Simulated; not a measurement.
# Which way do the moments of EuZn2P2 point?, part 2 of 2

Wanted: the anisotropy energy of EuZn2P2 on more than one mesh.

Plane-wave spin-polarised DFT; first run at PBEsol with U = 6 eV on Eu f; each input names its own settings.

So far: Starting point; The magnetic state; Anisotropy on a 10×10×6 mesh.

## Step 3: Anisotropy on a 10×10×6 mesh (continued)

Level of this step: PBEsol with U = 6 eV on Eu f; plane-wave spin-polarised DFT, collinear, default PAW files, magnetocrystalline anisotropy from one run's states.

Force theorem, second variation; meV a cell from the first direction. Anisotropy, by row:

```
     x       y       z  energy (meV)  energy tetrahedra (meV)  beyond first order (meV)  spread (meV)  spread tetrahedra (meV)  on atom Eu1 (meV)  on atom Zn2 (meV)  on atom Zn3 (meV)  on atom P4 (meV)  on atom P5 (meV)
     0       0       1             0                        0                    0.1033             0                        0                  0                  0                  0                 0                 0
     1       0       0      -0.07344                 -0.06945                    0.1026       0.05218                  0.06212           -0.05284          -0.005408          -0.005408         -0.003049         -0.003049
 0.866     0.5       0      -0.07343                 -0.06944                    0.1026       0.05243                  0.06217           -0.05282          -0.005408          -0.005408          -0.00305          -0.00305
0.7071       0  0.7071      -0.03578                 -0.03336                    0.1026       0.04245                   0.0481           -0.02532          -0.002637          -0.002637         -0.001436         -0.001436
0.6124  0.3535  0.7071      -0.03608                 -0.03382                    0.1027        0.0383                  0.04391           -0.02557          -0.002663          -0.002663         -0.001502         -0.001502
```

Energies count from the first direction. The columns «spread» are the scatter between sub-meshes. A cell here is the cell of the run, with 5 atoms. «Beyond first order» is the run's estimate of what its approximation leaves out. The last columns give the parts found on single atoms, which need not add up to the whole.

The directions spread over 0.0734 meV a cell, the easiest of those tried, (1.00, 0.00, 0.00), lying 90° from the conventional c axis. The largest of the run's measures of uncertainty (scatter between sub-meshes where computed, gap between the sums, terms beyond first order) is 0.103 meV.

## Step 4: Anisotropy on a 18×18×10 mesh

Differences of this size are sensitive to the sampling, so the pass is repeated on another mesh.

File input.yaml:

```yaml
crystal:
  lattice:
    - [4.0641881185, 0.0, 0.0]
    - [-2.0320940593, 3.5196901564, 0.0]
    - [0.0, 0.0, 6.91072704]
  atoms:
    - { symbol: Eu, position: [0.0, 0.0, 0.0], spin: 6.9 }
    - { symbol: Zn, position: [0.66666667, 0.33333333, 0.36594143] }
    - { symbol: Zn, position: [0.33333333, 0.66666667, 0.63405857] }
    - { symbol: P, position: [0.66666667, 0.33333333, 0.72976618] }
    - { symbol: P, position: [0.33333333, 0.66666667, 0.27023382] }
magnetization:
  spin_polarized: true
kpoints:
  mp_grid: { grid: [12, 12, 8] }
hamiltonian:
  xc: pbesol
  hubbard: { sites: [{ species: Eu, l: f, u_eff: 6.0 }] }
scf:
  occupations: { method: fermi_dirac, width: 0.1 }
  lower_state_search: "off"
output:
  eigenstates:
    nscf_kmesh: { grid: [18, 18, 10] }
    top_band: c78
    magnetocrystalline_anisotropy: {}
checkpoint:
  read: ground.run
```

Run with:

```console
$ dft run input.yaml --threads 4 --pin off --max-ram 8192MiB --backend cpu --events-out ev --progress --plain --runs-dir out
```

Numbers of over 12 decimals in the logs are rounded to 6 here.

What it wrote:

```text
[...]
Crystal: 5 atoms, lattice volume = 98.856 Å³
Basis set: ecut = 420 eV, 1955 PW (Γ)
Bands: 35, of which v1, the nominal top of the filled ones, is band 26 counted from 1 (25 counted from 0)
Symmetry: 12 space group operations
[...]
k-points: 131 of 1152
[...]
SCF iter   3: F=-16709.733072 eV  HF=-16709.733072 eV  |F-HF|=2.27e-9  |Δ(HF+E_count)|=  6.15e-10  Δρ=7.55e-7 (↑7.06e-7 ↓7.55e-7)  dr2=8.11e-9  dr2_m=1.10e-11  M=7.000 μB ∫|m|=7.178 μB  ethr=2.87e-11  ⟨swp⟩=1.0  Hψ=19457  notcnv=0
SCF 1 converged in 3 iterations: F = -16709.733072 eV  dr2 = 8.11e-9
[...]
Magnetocrystalline anisotropy: 0 of 330 k-points coupled
Magnetocrystalline anisotropy: 64 of 330 k-points coupled
[...]
Magnetocrystalline anisotropy: 330 of 330 k-points coupled
[...]
SCF converged after 3 iterations
Magnetization: 6.9999 μB (28.9999 up, 22.0001 down)
Absolute magnetization: 7.1795 μB (∫|ρ↑−ρ↓|, with the PAW one-centre terms)
[...]
Per-site moments (μB) at R_I (Å): [(6.852820, 1.237051), (-0.00434116, 1.005632), (-0.00434116, 1.005632), (-0.028744, 1.005632), (-0.028744, 1.005632)]
Free energy (F): -16709.733072 eV
[...]
Internal energy: -16709.728984 eV  (E = F + TS)
E sigma→0 (E₀):  -16709.731028 eV
Entropy (-TS):   -0.004088 eV (-0.818 meV/atom)
Fermi energy:    9.964439 eV
[...]
--- Band table (eV; the first three rows and the last of 262) ---
  k-point 0 ↑: bands = [... 22 lower, 8.0354, 8.1398, 8.1439, 8.1439, 9.8980, 9.9659, 9.9659, 10.7289, ... 5 higher]
  k-point 1 ↑: bands = [... 22 lower, 8.0356, 8.1399, 8.2089, 8.2089, 9.4912, 9.8569, 9.8569, 10.5520, ... 5 higher]
  k-point 2 ↑: bands = [... 22 lower, 8.0372, 8.1399, 8.3647, 8.3647, 8.8322, 9.6008, 9.6008, 10.4422, ... 5 higher]
  k-point 130 ↓: bands = [... 22 lower, 12.0422, 12.0422, 14.3852, 14.4622, 14.5108, 14.5108, 16.3511, 16.3511, ... 5 higher]
Occupation matrices written to <dir>
```

Wall time 2.6 min (4 threads of Arm Neoverse V2, shared host); peak memory 3.6 GiB.

This step gave:

- free energy: -16709.7331 eV
- gap by band count: 0.1386 eV
- magnetization: 7.000 μB
- symmetry operations: 12
- final state: ferromagnetic
- electrons in the Hubbard shells: 6.973 electrons
- kernel scale: 1.009
- Goldstone residual: 0.01011
- uniaxial constants K1, K2: -0.06947, -0.003902 meV
- K1, K2 by tetrahedra: -0.06635, -0.005352 meV

Force theorem, second variation; meV a cell from the first direction. Anisotropy, by row:

```
     x       y       z  energy (meV)  energy tetrahedra (meV)  beyond first order (meV)  spread (meV)  spread tetrahedra (meV)  on atom Eu1 (meV)  on atom Zn2 (meV)  on atom Zn3 (meV)  on atom P4 (meV)  on atom P5 (meV)
     0       0       1             0                        0                    0.1033             0                        0                  0                  0                  0                 0                 0
     1       0       0      -0.07337                 -0.07171                    0.1026      0.008811                  0.01075           -0.05318           -0.00549           -0.00549          -0.00275          -0.00275
 0.866     0.5       0      -0.07336                 -0.07169                    0.1026      0.008944                  0.01077           -0.05316           -0.00549           -0.00549         -0.002751         -0.002751
0.7071       0  0.7071      -0.03571                 -0.03451                    0.1026      0.006278                 0.007806           -0.02542          -0.002678          -0.002678         -0.001292         -0.001292
0.6124  0.3535  0.7071      -0.03599                 -0.03497                    0.1026      0.003854                 0.006063           -0.02566          -0.002704          -0.002704         -0.001355         -0.001355
```

The directions spread over 0.0734 meV a cell, the easiest of those tried, (1.00, 0.00, 0.00), lying 90° from the conventional c axis. The largest of the run's measures of uncertainty (scatter between sub-meshes where computed, gap between the sums, terms beyond first order) is 0.103 meV.

## Step 5: Convergence

```
    mesh  range of energies (meV a cell)  easiest, from c (°)     time
 10×10×6                          0.0734                   90     64 s
18×18×10                          0.0734                   90  2.6 min
```

## Step 6: Results

```json
{
 "spread of the directions' energies": "0.0734 meV a cell",
 "largest measure of uncertainty": "0.103 meV"
}
```

**Reading.** The easy direction is not determined: the directions spread over 0.0734 meV a cell, while its error estimate, its scatter between sub-meshes or the gap between its two sums reaches 0.103 meV. Between the last two meshes the direction of the smeared sum stays and the size goes from 0.0734 to 0.0734 meV.

Caveats: The dipole–dipole energy is not included. The cell is a computed entry of a database, at its computed volume; whether it is the phase that this substance takes at low temperature was not checked, so the results belong to this structure alone. The 4f shell is half filled, so it carries no orbital moment to first order.

[Logs and program files are shortened in this print: banners, set-up blocks, solver, clock and traceback lines can be left out without a mark of their own.]

[Logs are printed without paths, hosts, clocks, repeated set-up lines and the standing remarks that a program may print on its own settings, such as how far it seeks lower states.]

[Hosts, paths, dates, database ids (printed as entryN), source tags and the programs' standing remarks are cut or masked in the printed files.]

[Where a cell is said to come from a database of computed structures, the database is the Materials Project.]
